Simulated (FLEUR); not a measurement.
# EuSe: which magnetic order is lowest, part 2 of 3

Aim: find out whether EuSe carries moments, and which collinear order costs least.

FLEUR MaX-R8.1; PBEsol with U = 6.7 eV, J = 0.7 eV on Eu f; all-electron FLAPW, Dirac cores, scalar-relativistic bands.

So far, largest spin moment in the muffin-tin sphere (μB): step 2 (start 1: ferro +) 6.96.

## Step 3: Run 2 (antiferro q=(0,0,1/2) +-)

Another pattern of signs weighs the neighbour shells otherwise.

This order needs a doubled cell of 4 atoms. The mesh is halved along the doubled vector, so that both cells sample the same points. The k list default-1 (kpts.xml, not shown) is a Γ-centred 6×6×3 mesh.

The input, inp.xml:

```
<?xml version="1.0" encoding="UTF-8" standalone="no"?>
<fleurInput fleurInputVersion="0.39">
   <comment>
      EuSe
   </comment>
   <calculationSetup>
      <cutoffs Kmax="3.6" Gmax="10.8" GmaxXC="10.8" numbands="0"/>
      <scfLoop itmax="130" minDistance="0.0001" maxIterBroyd="15" imix="Anderson" alpha="0.05" precondParam="0.0" spinf="2.0" sdNocoIR="T"/>
      <coreElectrons ctail="T" frcor="F" kcrel="0" coretail_lmax="0"/>
      <xcFunctional name="PBEs" relativisticCorrections="F"/>
      <magnetism jspins="2"/>
      <soc l_soc="F" theta="0.0" phi="0.0" spav="F"/>
      <expertModes spex="0" secvar="F"/>
      <geometryOptimization l_f="F" forcealpha="1.0" forcemix="BFGS" epsdisp="0.00001" epsforce="0.00001"/>
      <ldaU l_linMix="F" mixParam="0.05" spinf="1.0"/>
   </calculationSetup>
   <cell>
      <bzIntegration valenceElectrons="66.0" mode="hist" fermiSmearingEnergy="0.00293995">
         <kPointListSelection listName="default-1"/>
         <xi:include xmlns:xi="http://www.w3.org/2001/XInclude" href="kpts.xml"> </xi:include>
      </bzIntegration>
      <xi:include xmlns:xi="http://www.w3.org/2001/XInclude" href="sym.xml"> </xi:include>
      <bulkLattice scale="1.0">
         <bravaisMatrix>
            <row-1>    0.0000000000000000     5.8496472186992996     5.8496472186992996</row-1>
            <row-2>    5.8496472186992996     0.0000000000000000     5.8496472186992996</row-2>
            <row-3>   11.6992944373985992    11.6992944373985992     0.0000000000000000</row-3>
         </bravaisMatrix>
      </bulkLattice>
   </cell>
   <atomSpecies>
      <species name="Europium (7.000" element="Eu" atomicNumber="63">
         <mtSphere radius="2.8" gridPoints="925" logIncrement="0.014"/>
         <atomicCutoffs lmax="10" lnonsphr="8"/>
         <electronConfig flipSpins="F">
            <coreConfig>(1s1/2) (2s1/2) (2p1/2) (2p3/2) (3s1/2) (3p1/2) (3p3/2) (4s1/2) (3d3/2) (3d5/2) (4p1/2) (4p3/2) (4d3/2) (4d5/2)</coreConfig>
            <valenceConfig>(5s1/2) (5p1/2) (5p3/2) (6s1/2) (4f5/2) (4f7/2)</valenceConfig>
            <stateOccupation state="(4f5/2)" spinUp="3.0" spinDown="0.0"/>
            <stateOccupation state="(4f7/2)" spinUp="4.0" spinDown="0.0"/>
         </electronConfig>
         <energyParameters s="6" p="6" d="5" f="4"/>
         <ldaU l="3" U="6.7" J="0.7" l_amf="F"/>
         <lo type="SCLO" l="0" n="5" eDeriv="0"/>
         <lo type="SCLO" l="1" n="5" eDeriv="0"/>
      </species>
      <species name="Europium (-7.000" element="Eu" atomicNumber="63">
         <mtSphere radius="2.8" gridPoints="925" logIncrement="0.014"/>
         <atomicCutoffs lmax="10" lnonsphr="8"/>
         <electronConfig flipSpins="F">
            <coreConfig>(1s1/2) (2s1/2) (2p1/2) (2p3/2) (3s1/2) (3p1/2) (3p3/2) (4s1/2) (3d3/2) (3d5/2) (4p1/2) (4p3/2) (4d3/2) (4d5/2)</coreConfig>
            <valenceConfig>(5s1/2) (5p1/2) (5p3/2) (6s1/2) (4f5/2) (4f7/2)</valenceConfig>
            <stateOccupation state="(4f5/2)" spinUp="0.0" spinDown="3.0"/>
            <stateOccupation state="(4f7/2)" spinUp="0.0" spinDown="4.0"/>
         </electronConfig>
         <energyParameters s="6" p="6" d="5" f="4"/>
         <ldaU l="3" U="6.7" J="0.7" l_amf="F"/>
         <lo type="SCLO" l="0" n="5" eDeriv="0"/>
         <lo type="SCLO" l="1" n="5" eDeriv="0"/>
      </species>
      <species name="Selenium (Se)" element="Se" atomicNumber="34">
         <mtSphere radius="2.8" gridPoints="925" logIncrement="0.014"/>
         <atomicCutoffs lmax="10" lnonsphr="8"/>
         <electronConfig flipSpins="F">
            <coreConfig>(1s1/2) (2s1/2) (2p1/2) (2p3/2) (3s1/2) (3p1/2) (3p3/2)</coreConfig>
            <valenceConfig>(4s1/2) (3d3/2) (3d5/2) (4p1/2) (4p3/2)</valenceConfig>
            <stateOccupation state="(4p1/2)" spinUp="0.666667" spinDown="0.666667"/>
            <stateOccupation state="(4p3/2)" spinUp="1.333333" spinDown="1.333333"/>
         </electronConfig>
         <energyParameters s="4" p="4" d="3" f="4"/>
      </species>
   </atomSpecies>
   <atomGroups>
      <atomGroup species="Europium (7.000">
         <relPos label="                   1">.0000000000 .0000000000 .0000000000</relPos>
         <force calculate="T" relaxXYZ="TTT"/>
      </atomGroup>
      <atomGroup species="Europium (-7.000">
         <relPos label="                   2">.0000000000 .0000000000 1.000/2.000</relPos>
         <force calculate="T" relaxXYZ="TTT"/>
      </atomGroup>
      <atomGroup species="Selenium (Se)">
         <relPos label="                   3">1.000/2.000 1.000/2.000 1.000/4.000</relPos>
         <relPos label="                   4">1.000/2.000 1.000/2.000 -1.000/4.000</relPos>
         <force calculate="T" relaxXYZ="TTT"/>
      </atomGroup>
   </atomGroups>
   <output dos="F" band="F" slice="F">
      <bandDOS minEnergy="-.5*Htr" maxEnergy="0.5*Htr" sigma="0.015" storeEVData="T"/>
      <plotting iplot="0" polar="F">
         <plot TwoD="T" vec1="  1.0  0.0  0.0" vec2="  0.0  1.0  0.0" vec3="  0.0  0.0  1.0" zero="  0.0  0.0  0.0" file="plot"/>
      </plotting>
      <moessbauerParams electricFieldGradient="F" isomerShift="F" coreHyperfine="F" valenceHyperfine="F"/>
   </output>
</fleurInput>
```

The input, crystal.txt:

```
EuSe
&input film=F cartesian=F /
0.00000000000  3.09550000000  3.09550000000
3.09550000000  0.00000000000  3.09550000000
6.19100000000  6.19100000000  0.00000000000
1.8897261246
1.0 1.0 1.0

4
63 0.00000000000  0.00000000000  0.00000000000 : 7.000
63 0.00000000000  0.00000000000  0.50000000000 : -7.000
34 0.50000000000  0.50000000000  0.25000000000
34 0.50000000000  0.50000000000  0.75000000000

&kpt div1=6 div2=6 div3=3 gamma=T /
```

The run is started by

```
OMP_NUM_THREADS=1 inpgen -f crystal.txt > inpgen.log  # inp.xml is then edited as shown
OMP_NUM_THREADS=1 mpirun -n 4 fleur_MPI > fleur.log
```

What it wrote:

```text
[banner, memory and clock lines left out]
Welcome to FLEUR        (www.flapw.de)
      MaX-Release 8.1          (www.max-centre.eu)

 ========== k-point set info ==========
 Selected k-point list: default-1
 k-point list type: mesh
 0 x 0 x 0
 Number of k points: 36

 ------------Calculation Setup---------------------------
 Number of PE/node        :            4
 Number of OMP-threads    :            1
 k-points in parallel     :            4
 pe's per k-point         :            1
 No of k-point loops      :            9
 Eigenvalue solver        :       lapack
 Number of basis functions:          687
 Approximate size of matrices (H+S) per k-point:         0.007 GB
 Iteration:     1   Distance:       4.82412837 me/bohr^3
 Iteration:     2   Distance:       4.43112347 me/bohr^3
 Iteration:     3   Distance:       2.24265309 me/bohr^3
 Iteration:     4   Distance:       1.03189917 me/bohr^3
 Iteration:     5   Distance:       0.92416532 me/bohr^3
 Iteration:     6   Distance:       0.36673286 me/bohr^3
 Iteration:     7   Distance:       0.17877010 me/bohr^3
 Iteration:     8   Distance:       0.04586460 me/bohr^3
 Iteration:     9   Distance:       0.01251110 me/bohr^3
 Iteration:    10   Distance:       0.01153832 me/bohr^3
 Iteration:    11   Distance:       0.00212733 me/bohr^3
 Iteration:    12   Distance:       0.00116283 me/bohr^3
 Iteration:    13   Distance:       0.00041983 me/bohr^3
 Iteration:    14   Distance:       0.00005461 me/bohr^3

 ********************************************************************
 Run finished successfully
 Stop message:
   all done
 ********************************************************************

--- out.xml (last complete iteration) ---
<iteration numberForCurrentRun="   14" overallNumber="   14">
         [... left out ...]
         <bandgap value="1.9498857304" units="eV"/>
         <sumValenceSingleParticleEnergies value="-36.5422121448" units="Htr"/>
         <FermiEnergy value="0.2044966666" units="Htr"/>
         <valenceDensity>
            <mtCharges spin="1">
               <mtCharge atomType="1" total="11.0566111" s="1.0411749" p="2.9339173" d="0.1701352" f="6.9091295"/>
               <mtCharge atomType="2" total="4.0884841" s="1.0320593" p="2.9037557" d="0.1341892" f="0.0162313"/>
               <mtCharge atomType="3" total="7.8017907" s="0.8939512" p="1.8971833" d="5.0042922" f="0.0043648"/>
            </mtCharges>
            <mtCharges spin="2">
               <mtCharge atomType="1" total="4.0884840" s="1.0320593" p="2.9037557" d="0.1341891" f="0.0162313"/>
               <mtCharge atomType="2" total="11.0566114" s="1.0411749" p="2.9339172" d="0.1701354" f="6.9091296"/>
               <mtCharge atomType="3" total="7.8017907" s="0.8939512" p="1.8971833" d="5.0042922" f="0.0043648"/>
            </mtCharges>
            <spinDependentCharge spin="1" total="33.0000000" interstitial="2.2513233" mtSpheres="30.7486767"/>
            <spinDependentCharge spin="2" total="33.0000000" interstitial="2.2513232" mtSpheres="30.7486768"/>
            <totalCharge value="66.0000000000"/>
         </valenceDensity>
         [... left out ...]
         <magneticMomentsInMTSpheres units="muBohr">
            <globalMagMoment atomType="1" vec="0.00000   0.00000   6.96813"/>
            <localMagMoment atomType="1" vec="0.00000   0.00000   6.96813"/>
            <globalMagMoment atomType="2" vec="0.00000   0.00000  -6.96813"/>
            <localMagMoment atomType="2" vec="0.00000   0.00000  -6.96813"/>
            <globalMagMoment atomType="3" vec="0.00000   0.00000   0.00000"/>
            <localMagMoment atomType="3" vec="0.00000   0.00000   0.00000"/>
         </magneticMomentsInMTSpheres>
         [... left out ...]
         <totalEnergy value="   -26554.8923198427" units="Htr">
            <sumOfEigenvalues value="   -16154.6923175575">
               <coreElectrons value="-16118.1501054127"/>
               <valenceElectrons value="-36.5422121448"/>
            </sumOfEigenvalues>
            <densityCoulombPotentialIntegral value="-43860.2717031484"/>
            <densityEffectivePotentialIntegral value="-44718.7247058072"/>
            <chargeDenXCDenIntegral value="-652.7677144748"/>
            <FockExchangeEnergyValence value="0.0000000000"/>
            <FockExchangeEnergyCore value="0.0000000000"/>
         [... left out ...]
            <dftUCorrection value="-1.5036726864"/>
            <tkbTimesEntropy value="0.0000000000"/>
            <freeEnergy value="-26554.8923198427"/>
            <extrapolationTo0K value="-26554.8923198427"/>
         </totalEnergy>
         [... left out ...]
         <ldaUDensityMatrixConvergence>
            <distance spin="1" distance="0.000001"/>
            <distance spin="2" distance="0.000001"/>
         </ldaUDensityMatrixConvergence>
         <densityConvergence units="me/bohr^3">
            <chargeDensity spin="1" distance="0.0000297092"/>
            <chargeDensity spin="2" distance="0.0000295333"/>
            <overallChargeDensity distance="0.0000546072"/>
            <spinDensity distance="0.0000229728"/>
         </densityConvergence>
      </iteration>
```

It took 43 s on 4 MPI ranks of Intel Xeon 6975P-C (Granite Rapids), shared host; peak memory 0.53 GiB; 2.9 min of CPU time.

Spin moment in the muffin-tin sphere by atom:

| atom | spin moment in the muffin-tin sphere (μB) |
| --- | --- |
| Eu1 | 6.97 |
| Eu2 | -6.97 |
| Se3 | 0.00 |
| Se4 | 0.00 |

Numbers from this step:

```
free energy                                                       : -722595.4316 eV
program's band gap on this mesh (in a metal only a level spacing) : 1.950 eV
magnetization                                                     : 0 μB
final state                                                       : antiferromagnetic
```

It lies 1.42 meV a seeded atom under the first start, and its largest moment is 6.97 μB against 6.96 μB.

## Step 4: Start 3: antiferro q=(0,1/2,1/2) +-

An opposed order shows whether neighbours prefer unlike signs.

This order needs a doubled cell of 4 atoms. The mesh is halved along the doubled vector, so that both cells sample the same points. The k list default-1 (kpts.xml, not shown) is a Γ-centred 6×3×6 mesh.

Changes to inp.xml since step 3:

```diff
@@ -25,4 +25,4 @@
             <row-1>    0.0000000000000000     5.8496472186992996     5.8496472186992996</row-1>
-            <row-2>    5.8496472186992996     0.0000000000000000     5.8496472186992996</row-2>
-            <row-3>   11.6992944373985992    11.6992944373985992     0.0000000000000000</row-3>
+            <row-2>   11.6992944373985992     0.0000000000000000    11.6992944373985992</row-2>
+            <row-3>   11.6992944373985992     5.8496472186992996     5.8496472186992996</row-3>
          </bravaisMatrix>
@@ -77,3 +77,3 @@
       <atomGroup species="Europium (-7.000">
-         <relPos label="                   2">.0000000000 .0000000000 1.000/2.000</relPos>
+         <relPos label="                   2">.0000000000 1.000/2.000 .0000000000</relPos>
          <force calculate="T" relaxXYZ="TTT"/>
@@ -81,4 +81,7 @@
       <atomGroup species="Selenium (Se)">
-         <relPos label="                   3">1.000/2.000 1.000/2.000 1.000/4.000</relPos>
-         <relPos label="                   4">1.000/2.000 1.000/2.000 -1.000/4.000</relPos>
+         <relPos label="                   3">1.000/2.000 .0000000000 1.000/2.000</relPos>
+         <force calculate="T" relaxXYZ="TTT"/>
+      </atomGroup>
+      <atomGroup species="Selenium (Se)">
+         <relPos label="                   4">1.000/2.000 1.000/2.000 1.000/2.000</relPos>
          <force calculate="T" relaxXYZ="TTT"/>
```

The input, crystal.txt:

```
EuSe
&input film=F cartesian=F /
0.00000000000  3.09550000000  3.09550000000
6.19100000000  0.00000000000  6.19100000000
6.19100000000  3.09550000000  3.09550000000
1.8897261246
1.0 1.0 1.0

4
63 0.00000000000  0.00000000000  0.00000000000 : 7.000
63 0.00000000000  0.50000000000  0.00000000000 : -7.000
34 0.50000000000  0.00000000000  0.50000000000
34 0.50000000000  0.50000000000  0.50000000000

&kpt div1=6 div2=3 div3=6 gamma=T /
```

What it wrote:

```text
[banner, memory and clock lines left out]
Welcome to FLEUR        (www.flapw.de)
      MaX-Release 8.1          (www.max-centre.eu)

 ========== k-point set info ==========
 Selected k-point list: default-1
 k-point list type: mesh
 0 x 0 x 0
 Number of k points: 36

 [... set-up left out ...]
 Iteration:     1   Distance:       4.82641187 me/bohr^3
 Iteration:     2   Distance:       4.43306904 me/bohr^3
 Iteration:     3   Distance:       2.24355839 me/bohr^3
 Iteration:     4   Distance:       1.03173543 me/bohr^3
 Iteration:     5   Distance:       0.92400057 me/bohr^3
[...]
[... left out ...]
            <freeEnergy value="-26554.8920428670"/>
            <extrapolationTo0K value="-26554.8920428670"/>
         </totalEnergy>
         [... left out ...]
         <ldaUDensityMatrixConvergence>
            <distance spin="1" distance="0.000000"/>
            <distance spin="2" distance="0.000000"/>
         </ldaUDensityMatrixConvergence>
         <densityConvergence units="me/bohr^3">
            <chargeDensity spin="1" distance="0.0000299029"/>
            <chargeDensity spin="2" distance="0.0000299029"/>
            <overallChargeDensity distance="0.0000548063"/>
            <spinDensity distance="0.0000239376"/>
         </densityConvergence>
      </iteration>
```

The job ended after 50 s (4 MPI ranks; peak memory 0.54 GiB).

Spin moment in the muffin-tin sphere by atom:

| atom | spin moment in the muffin-tin sphere (μB) |
| --- | --- |
| Eu1 | 6.96 |
| Eu2 | -6.96 |
| Se3 | 0.02 |
| Se4 | -0.02 |

This step gave:

- free energy: -722595.4241 eV
- program's band gap on this mesh (in a metal only a level spacing): 1.878 eV
- magnetization: 0 μB
- final state: antiferromagnetic

It lies 2.35 meV a seeded atom over the first start, and its largest moment is 6.96 μB against 6.96 μB.

## Step 5: The states side by side

Free energies are divided by the number of seeded atoms, so that cells of unlike size compare. Wavevectors q in the names are fractions of the primitive cell's reciprocal vectors.

Orders:

| start | final state | typed order kept | energy over the lowest (meV a seeded atom) | largest sphere moment (μB) | net moment (μB a primitive cell) | mesh matched | CPU time (s) |
| --- | --- | --- | --- | --- | --- | --- | --- |
| ferro + | ferromagnetic, with opposed induced moments | yes | 1.417 | 6.96 | 7 | yes | 35.84 |
| antiferro q=(0,0,1/2) +- | antiferromagnetic | yes | 0 | 6.968 | 0 | yes | 172.6 |
| antiferro q=(0,1/2,1/2) +- | antiferromagnetic | yes | 3.768 | 6.959 | 0 | yes | 199.5 |

(Continued in part 3 of 3.)

[Logs and program files are shortened in this print: banners, set-up blocks, solver, clock and traceback lines can be left out without a mark of their own.]

[Logs are printed without paths, hosts, clocks, repeated set-up lines and the standing remarks that a program may print on its own settings, such as how far it seeks lower states.]

[Hosts, paths, dates, database ids (printed as entryN), source tags and the programs' standing remarks are cut or masked in the printed files.]

[Where a cell is said to come from a database of computed structures, the database is the Materials Project.]
